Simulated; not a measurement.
# One crystal, many levels of theory: Na2CaMgP2O8 (P-3m1), part 2 of 2

Wanted: a ladder of band gaps for Na2CaMgP2O8 (P-3m1), from density functionals to G0W0.

Density functionals, hybrids and G0W0, plane waves, PAW. Known limits of the many-body steps: finite bands, screening cutoff and k mesh; no spin-orbit coupling in G0W0.

So far. Step 4 (HSE06 on the 6×6×2 mesh): Over mesh and listed points the gap is 4.862 eV, from k = (0.150, 0.000, 0.000) to k = Γ. The least direct gap found is 4.892 eV, at k = Γ. HSE06 against LDA: 4.862 − 3.028 = +1.834 eV. The runs also differ in mesh (6×6×4 and 6×6×2), so how much of this comes from the functional alone is not known. Step 5 (PBE0 on the 6×6×2 mesh): Over mesh and listed points the gap is 5.609 eV, from k = (0.150, 0.000, 0.000) to k = Γ. The least direct gap found is 5.640 eV, at k = Γ.

In doubt: masses and optical values from hybrid runs of this build are listed as unsure (step 7), which bears on the screening that GW takes from such a start.

### Step 6. G0W0@LDA, 6×6×2 mesh, 811 empty bands, screening to 160 eV

G0W0 replaces the xc potential by a self-energy built once from the orbitals of the start. Levels are corrected in the window of bands that the input names, at points of the mesh.

This step: G0W0 on LDA, plane waves, PAW.

Contents of input.yaml:

```yaml
crystal:
  lattice:
    - [5.309, 0.0, 0.0]
    - [-2.6545, 4.5977288687, 0.0]
    - [0.0, 0.0, 7.237]
  atoms:
    - { symbol: Na, position: [0.3333333333, 0.6666666667, 0.7042996018] }
    - { symbol: Na, position: [0.6666666667, 0.3333333333, 0.2957003982] }
    - { symbol: Ca, position: [0.0, 0.0, 0.5] }
    - { symbol: Mg, position: [0.0, 0.0, 0.0] }
    - { symbol: P, position: [0.3333333333, 0.6666666667, 0.1970762484] }
    - { symbol: P, position: [0.6666666667, 0.3333333333, 0.8029237516] }
    - { symbol: O, position: [0.3333333333, 0.6666666667, -0.0106699007] }
    - { symbol: O, position: [0.6666666667, 0.3333333333, 1.0106699007] }
    - { symbol: O, position: [0.174395379, 0.825604621, 0.271664958] }
    - { symbol: O, position: [0.174395379, 0.3487907579, 0.271664958] }
    - { symbol: O, position: [0.6512092421, 0.825604621, 0.271664958] }
    - { symbol: O, position: [0.825604621, 0.174395379, 0.728335042] }
    - { symbol: O, position: [0.3487907579, 0.174395379, 0.728335042] }
    - { symbol: O, position: [0.825604621, 0.6512092421, 0.728335042] }
kpoints:
  mp_grid: { grid: [6, 6, 2] }
hamiltonian:
  xc: lda
scf:
  occupations: { method: fixed }
gw:
  n_empty_bands: 811
  ecut_chi: 160.0
  qp_bands: [v4, c4]
  qp_kpoints: band_edges
  screening: { model: contour_deformation }
```

Started as:

```bash
$ dft run input.yaml --threads 3 --pin off --max-ram 92160MiB --backend cuda --events-out ev --progress --plain --runs-dir out --devices 1 --max-vram 13GiB  # rebuilt from the run's record
```

Numbers of over 12 decimals in the logs are rounded to 6 here.

Output:

```text
GPUs: using 1 of 1 available (devices: 1).
[...]
GPU FFT provider: cuFFT
GPU libraries: cuBLAS 13.8.2, cuFFT 12.4.0, cuSOLVER 12.3.4
Crystal: 14 atoms, lattice volume = 176.650 Å³
Basis set: ecut = 420 eV, 3439 PW (Γ)
Bands: 62, of which v1, the nominal top of the filled ones, is band 48 counted from 1 (47 counted from 0)
Symmetry: 12 space group operations
[...]
k-points: 14 of 72
[...]
0    52     10.6869    -7.1082    -4.6544   -14.0416  0.8308    13.0332    12.9659  root
[...]
13    49      9.7086    -7.9073    -3.7816   -13.1972  0.8255    11.2424    11.2168  root
    13    50     10.1246    -6.1051    -3.8228   -11.5556  0.8418    11.7808    11.7523  root
    13    51     10.1246    -6.1051    -3.8228   -11.5556  0.8418    11.7808    11.7523  root
    13    52     10.8679    -6.7255    -4.5152   -13.3033  0.8312    12.9863    12.9305  root
[key lines of the parts left out:]
SCF converged after 8 iterations
Free energy (F): -12515.264751 eV
Fermi energy:    4.392538 eV
```

Wall time 2.1 min (1 × NVIDIA H100 80GB HBM3 (shared by 6 runs) with 3 threads of AMD EPYC 7R13 (Zen 3), shared host); peak memory 3.5 GiB; 3.2 min of CPU time.

Numbers from this step:

| Quantity | Value |
| --- | --- |
| bands summed | 859 |
| RPA ε∞ on this mesh (eigenvalues) | 2.688, 2.688, 2.757 |
| plane waves in the screening matrix | 807 |
| G0W0 gap over the corrected points | 5.586 eV |
| k of the valence top | 0, 0.1667, 0 |
| k of the conduction bottom | 0, 0, 0 |
| starting gap on the mesh | 3.029 eV |
| Z at the valence top | 0.7730 |
| Z at the conduction bottom | 0.8542 |
| least direct G0W0 gap over the corrected points | 5.614 eV |

Over all 14 irreducible mesh points the G0W0 gap is 5.586 eV, from k = (0.000, 0.167, 0.000) to k = Γ. The LDA gap of this run on the mesh is 3.029 eV. The two states that bound the G0W0 gap lie that far apart at the start, so the correction of the gap is 5.586 − 3.029 = +2.557 eV.

### Step 7. G0W0@HSE06, 6×6×2 mesh, 377 empty bands, screening to 96 eV

This step: G0W0 on HSE06, plane waves, PAW.

input.yaml, as its differences from that of step 6:

```diff
@@ -23,3 +23,3 @@
 hamiltonian:
-  xc: lda
+  xc: hse06
 scf:
@@ -27,4 +27,4 @@
 gw:
-  n_empty_bands: 811
-  ecut_chi: 160.0
+  n_empty_bands: 377
+  ecut_chi: 96
   qp_bands: [v4, c4]
```

Output:

```text
GPUs: using 1 of 1 available (devices: 1).
[...]
GPU FFT provider: cuFFT
GPU libraries: cuBLAS 13.8.2, cuFFT 12.4.0, cuSOLVER 12.3.4
Crystal: 14 atoms, lattice volume = 176.650 Å³
Basis set: ecut = 420 eV, 3439 PW (Γ)
Bands: 62, of which v1, the nominal top of the filled ones, is band 48 counted from 1 (47 counted from 0)
Symmetry: 12 space group operations
[...]
k-points: 14 of 72
[...]
0    51     12.0089    -6.5568    -3.8031   -11.9384  0.8679    13.6042    13.5873  root
     0    52     12.0089    -6.5568    -3.8031   -11.9384  0.8679    13.6042    13.5873  root
[...]
13    49     10.8067    -7.0653    -3.2856   -11.4386  0.8627    11.9021    11.8944  root
    13    50     11.2512    -5.3779    -3.2028    -9.5674  0.8770    12.2437    12.2379  root
    13    51     11.2512    -5.3779    -3.2028    -9.5674  0.8770    12.2437    12.2379  root
    13    52     12.1676    -6.1364    -3.7034   -11.1503  0.8687    13.4899    13.4782  root
[key lines of the parts left out:]
Free energy (F): -12778.728494 eV
Fermi energy:    3.550615 eV
```

Elapsed: 98 s, on 1 × NVIDIA H100 80GB HBM3 (shared by 6 runs) with 3 threads; peak memory 2.8 GiB.

This step gave:

```yaml
bands_summed: 425
rpa_eps_infinity_on_this_mesh_eigenvalues: 2.280, 2.280, 2.319
plane_waves_in_the_screening_matrix: 401
g0w0_gap_over_the_corrected_points: 6.133 eV
k_of_the_valence_top: 0, 0.1667, 0
k_of_the_conduction_bottom: 0, 0, 0
starting_gap_on_the_mesh: 4.863 eV
z_at_the_valence_top: 0.8170
z_at_the_conduction_bottom: 0.8839
least_direct_g0w0_gap_over_the_corrected_points: 6.160 eV
```

Over all 14 irreducible mesh points the G0W0 gap is 6.133 eV, from k = (0.000, 0.167, 0.000) to k = Γ. The HSE06 gap of this run on the mesh is 4.863 eV. The two states that bound the G0W0 gap lie that far apart at the start, so the correction of the gap is 6.133 − 4.863 = +1.270 eV. G0W0@HSE06 against G0W0@LDA with 425 bands (a further run, in the table below): 6.133 − 5.354 = +0.779 eV, with the same mesh, files and cutoffs, and both edges at the same k points.

### Step 8. G0W0@r2SCAN, 6×6×2 mesh, 377 empty bands, screening to 96 eV

This step: G0W0 on r2SCAN, plane waves, PAW.

input.yaml, as its differences from that of step 7:

```diff
@@ -23,3 +23,3 @@
 hamiltonian:
-  xc: hse06
+  xc: r2scan
 scf:
```

Output:

```text
GPUs: using 1 of 1 available (devices: 1).
[...]
GPU FFT provider: cuFFT
GPU libraries: cuBLAS 13.8.2, cuFFT 12.4.0, cuSOLVER 12.3.4
Crystal: 14 atoms, lattice volume = 176.650 Å³
Basis set: ecut = 500 eV, 4503 PW (Γ), exchange–correlation on 160×160×216 points (64 copies of the dense FFT grid, shifted against one another)
Bands: 62, of which v1, the nominal top of the filled ones, is band 48 counted from 1 (47 counted from 0)
[...]
0    52     11.4560    -7.0494    -4.1489   -13.2665  0.8494    13.5652    13.5241  root
[...]
13    49     10.7444    -7.1942    -3.3853   -11.6111  0.8477    11.7847    11.7759  root
    13    50     10.9040    -5.8213    -3.4480   -10.5882  0.8604    12.2369    12.2229  root
    13    51     10.9040    -5.8213    -3.4480   -10.5882  0.8604    12.2369    12.2229  root
    13    52     11.6805    -6.6245    -4.0574   -12.4785  0.8500    13.5088    13.4769  root
[key lines of the parts left out:]
SCF converged after 8 iterations
Free energy (F): -12807.436660 eV
Fermi energy:    4.350519 eV
```

Run time: 56 s. Hardware: 1 × NVIDIA H100 80GB HBM3 (shared by 6 runs) with 3 threads; peak memory 2.3 GiB; 93 s of CPU time.

Numbers from this step:

```yaml
bands_summed: 425
rpa_eps_infinity_on_this_mesh_eigenvalues: 2.428, 2.428, 2.492
plane_waves_in_the_screening_matrix: 401
g0w0_gap_over_the_corrected_points: 5.708 eV
k_of_the_valence_top: 0, 0.1667, 0
k_of_the_conduction_bottom: 0, 0, 0
starting_gap_on_the_mesh: 3.904 eV
z_at_the_valence_top: 0.7989
z_at_the_conduction_bottom: 0.8720
least_direct_g0w0_gap_over_the_corrected_points: 5.726 eV
```

Over all 14 irreducible mesh points the G0W0 gap is 5.708 eV, from k = (0.000, 0.167, 0.000) to k = Γ. The r2SCAN gap of this run on the mesh is 3.904 eV. The two states that bound the G0W0 gap lie that far apart at the start, so the correction of the gap is 5.708 − 3.904 = +1.804 eV. G0W0@r2SCAN against G0W0@HSE06 with 425 bands: 5.708 − 6.133 = −0.425 eV. The runs also differ in plane-wave cutoff (420 eV and 500 eV), so how much of this comes from the start alone is not known.

### Step 9. The ladder

Each gap is the least one over the points named; times are wall times on shared hosts, not benchmarks. A G0W0 time includes the run's own self-consistent start. Runs with listed points see these and the mesh alone, so an edge that moves elsewhere is missed. Rows marked * are further runs, not shown as steps, whose inputs differ from the G0W0 step on the same start in the columns given; solver thresholds can differ too.

```
      level   mesh       files, cutoff  bands summed, screening                          points  gap (eV)            valence top  conduction bottom  least direct gap (eV)     time
        LDA  6×6×4  soft_2 PAW, 420 eV                        -                   mesh and path     3.028  (0.150, 0.000, 0.000)                  Γ                  3.068     13 s
     r2SCAN  6×6×4  soft_2 PAW, 500 eV                        -          mesh and listed points     3.904  (0.150, 0.000, 0.000)                  Γ                  3.937    7.9 s
      HSE06  6×6×2  soft_2 PAW, 420 eV                        -          mesh and listed points     4.862  (0.150, 0.000, 0.000)                  Γ                  4.892     48 s
       PBE0  6×6×2  soft_2 PAW, 420 eV                        -          mesh and listed points     5.609  (0.150, 0.000, 0.000)                  Γ                  5.640     41 s
  G0W0@LDA*  6×6×2  soft_2 PAW, 420 eV               181, 48 eV  all 14 irreducible mesh points     5.294  (0.000, 0.167, 0.000)                  Γ                  5.312     32 s
  G0W0@LDA*  6×6×2  soft_2 PAW, 420 eV               425, 96 eV  all 14 irreducible mesh points     5.354  (0.000, 0.167, 0.000)                  Γ                  5.375     56 s
   G0W0@LDA  6×6×2  soft_2 PAW, 420 eV              859, 160 eV  all 14 irreducible mesh points     5.586  (0.000, 0.167, 0.000)                  Γ                  5.614  2.1 min
  G0W0@LDA*  3×3×2  soft_2 PAW, 420 eV               425, 96 eV   all 6 irreducible mesh points     5.382                      Γ                  Γ                  5.382     13 s
 G0W0@HSE06  6×6×2  soft_2 PAW, 420 eV               425, 96 eV  all 14 irreducible mesh points     6.133  (0.000, 0.167, 0.000)                  Γ                  6.160     98 s
G0W0@r2SCAN  6×6×2  soft_2 PAW, 500 eV               425, 96 eV  all 14 irreducible mesh points     5.708  (0.000, 0.167, 0.000)                  Γ                  5.726     56 s
```

### Step 10. Summary of results

```yaml
lda_over_mesh_and_path: 3.028 eV
r2scan_over_mesh_and_listed_points: 3.904 eV
hse06_over_mesh_and_listed_points: 4.862 eV
pbe0_over_mesh_and_listed_points: 5.609 eV
g0w0_lda_859_bands_6x6x2_over_all_14_irreducible_mesh_points: 5.586 eV
g0w0_hse06_over_all_14_irreducible_mesh_points: 6.133 eV
g0w0_r2scan_over_all_14_irreducible_mesh_points: 5.708 eV
known_limits: finite bands, screening cutoff and k mesh; no spin-orbit coupling in G0W0
```

The rows run from 3.028 eV (LDA) to 6.133 eV (G0W0@HSE06). They differ in mesh, plane-wave cutoff, bands and screening cutoff of G0W0 and the points over which the gap was sought as well as in level, so only pairs that share these are like for like. PBE0 against HSE06: 5.609 − 4.862 = +0.747 eV, with the same mesh, files and cutoff, and both edges at the same k points. G0W0@HSE06 against G0W0@LDA with 425 bands: 6.133 − 5.354 = +0.779 eV, with the same mesh, files and cutoffs, and both edges at the same k points. G0W0@LDA (859 bands, 6×6×2) moves the gap of its own start on the mesh by 5.586 − 3.029 = +2.557 eV, between the same two levels. Over mesh and path, LDA puts the valence top at k = (0.150, 0.000, 0.000), where no G0W0 correction was computed. The G0W0 gap over the whole zone is therefore not known from this run; at its settings it can only be equal to or under the 5.586 eV found, and no correction is carried over from another point. For the start itself the gap is 3.028 eV over mesh and path and 3.029 eV on the mesh of the G0W0 run, in runs that differ in mesh (6×6×4 and 6×6×2). G0W0@HSE06 moves the gap of its own start on the mesh by 6.133 − 4.863 = +1.270 eV, between the same two levels. Over mesh and listed points, HSE06 puts the valence top at k = (0.150, 0.000, 0.000), which is no corrected point. The start's gap on the mesh of the G0W0 run, 4.863 eV, is no wider than the 4.862 eV found there, so it is not shown that this mesh misses an edge. Levels at other points were not corrected, so a lower G0W0 gap elsewhere in the zone is not ruled out. G0W0@r2SCAN moves the gap of its own start on the mesh by 5.708 − 3.904 = +1.804 eV, between the same two levels. Over mesh and listed points, r2SCAN puts the valence top at k = (0.150, 0.000, 0.000), which is no corrected point. The start's gap on the mesh of the G0W0 run, 3.904 eV, is no wider than the 3.904 eV found there (the runs differ in mesh (6×6×4 and 6×6×2)), so it is not shown that this mesh misses an edge. Levels at other points were not corrected, so a lower G0W0 gap elsewhere in the zone is not ruled out. For G0W0@LDA: from 181 bands and 48 eV to 859 bands and 160 eV the gap moves by 5.586 − 5.294 = +0.292 eV (rung by rung 5.294, 5.354, 5.586 eV); bands and screening cutoff rise together, so their parts are not told apart. A line in one over the bands through the two highest rungs gives 5.586 + (5.586 − 5.354) × 425 / (859 − 425) = 5.813 eV, and through the pair below 5.354 + (5.354 − 5.294) × 181 / (425 − 181) = 5.399 eV. The two differ by 0.414 eV, not under the 0.030 eV asked, so the law does not hold well over these rungs and the limit is not known. The other G0W0 rows are shown at one basis each (425 bands), so their distance from the limit is not known here. With the 3×3×2 mesh in place of the 6×6×2 mesh and all else as in the G0W0@LDA row with 425 bands, the gap differs by 5.382 − 5.354 = +0.028 eV, and that of the start by 3.064 − 3.029 = +0.035 eV; an edge lies at another k point, so this need not be the shift of one pair of states. The G0W0 runs are scalar-relativistic. G0W0@LDA runs of this series with other atomic data on the same mesh, not shown as steps, give 5.353 eV (hard PAW, 930 eV, 425 bands, screening to 96 eV; the table's row with the same empty bands and screening cutoff has 5.354 eV); where bands and cutoffs differ too, the part of the files is not isolated.

[Paths, hosts, dates, memory and timing lines, banners, echoed tables and standing remarks are left out of the program output.]

[Logs are printed without paths, hosts, clocks, repeated set-up lines and the standing remarks that a program may print on its own settings, such as how far it seeks lower states.]

[Runs of the session that timed out or met a known fault of the program may be left out.]

[Cells called generated may have been cut or substituted from an entry of the Crystallography Open Database or the Materials Project.]

[Hosts, paths, dates, database ids (printed as entryN), source tags and the programs' standing remarks are cut or masked in the printed files.]

[Where an RPA ε∞ is given, it is that of the G0W0 mesh and is not shown converged in it. Names of k-points follow the symmetry that the program found, which can be lower than the space group named. Band edges on a path are those of the sampled points; other points can move an edge, and change direct to indirect where valleys lie close.]

[Hybrid gaps are those of their k-mesh and are not shown converged in it.]
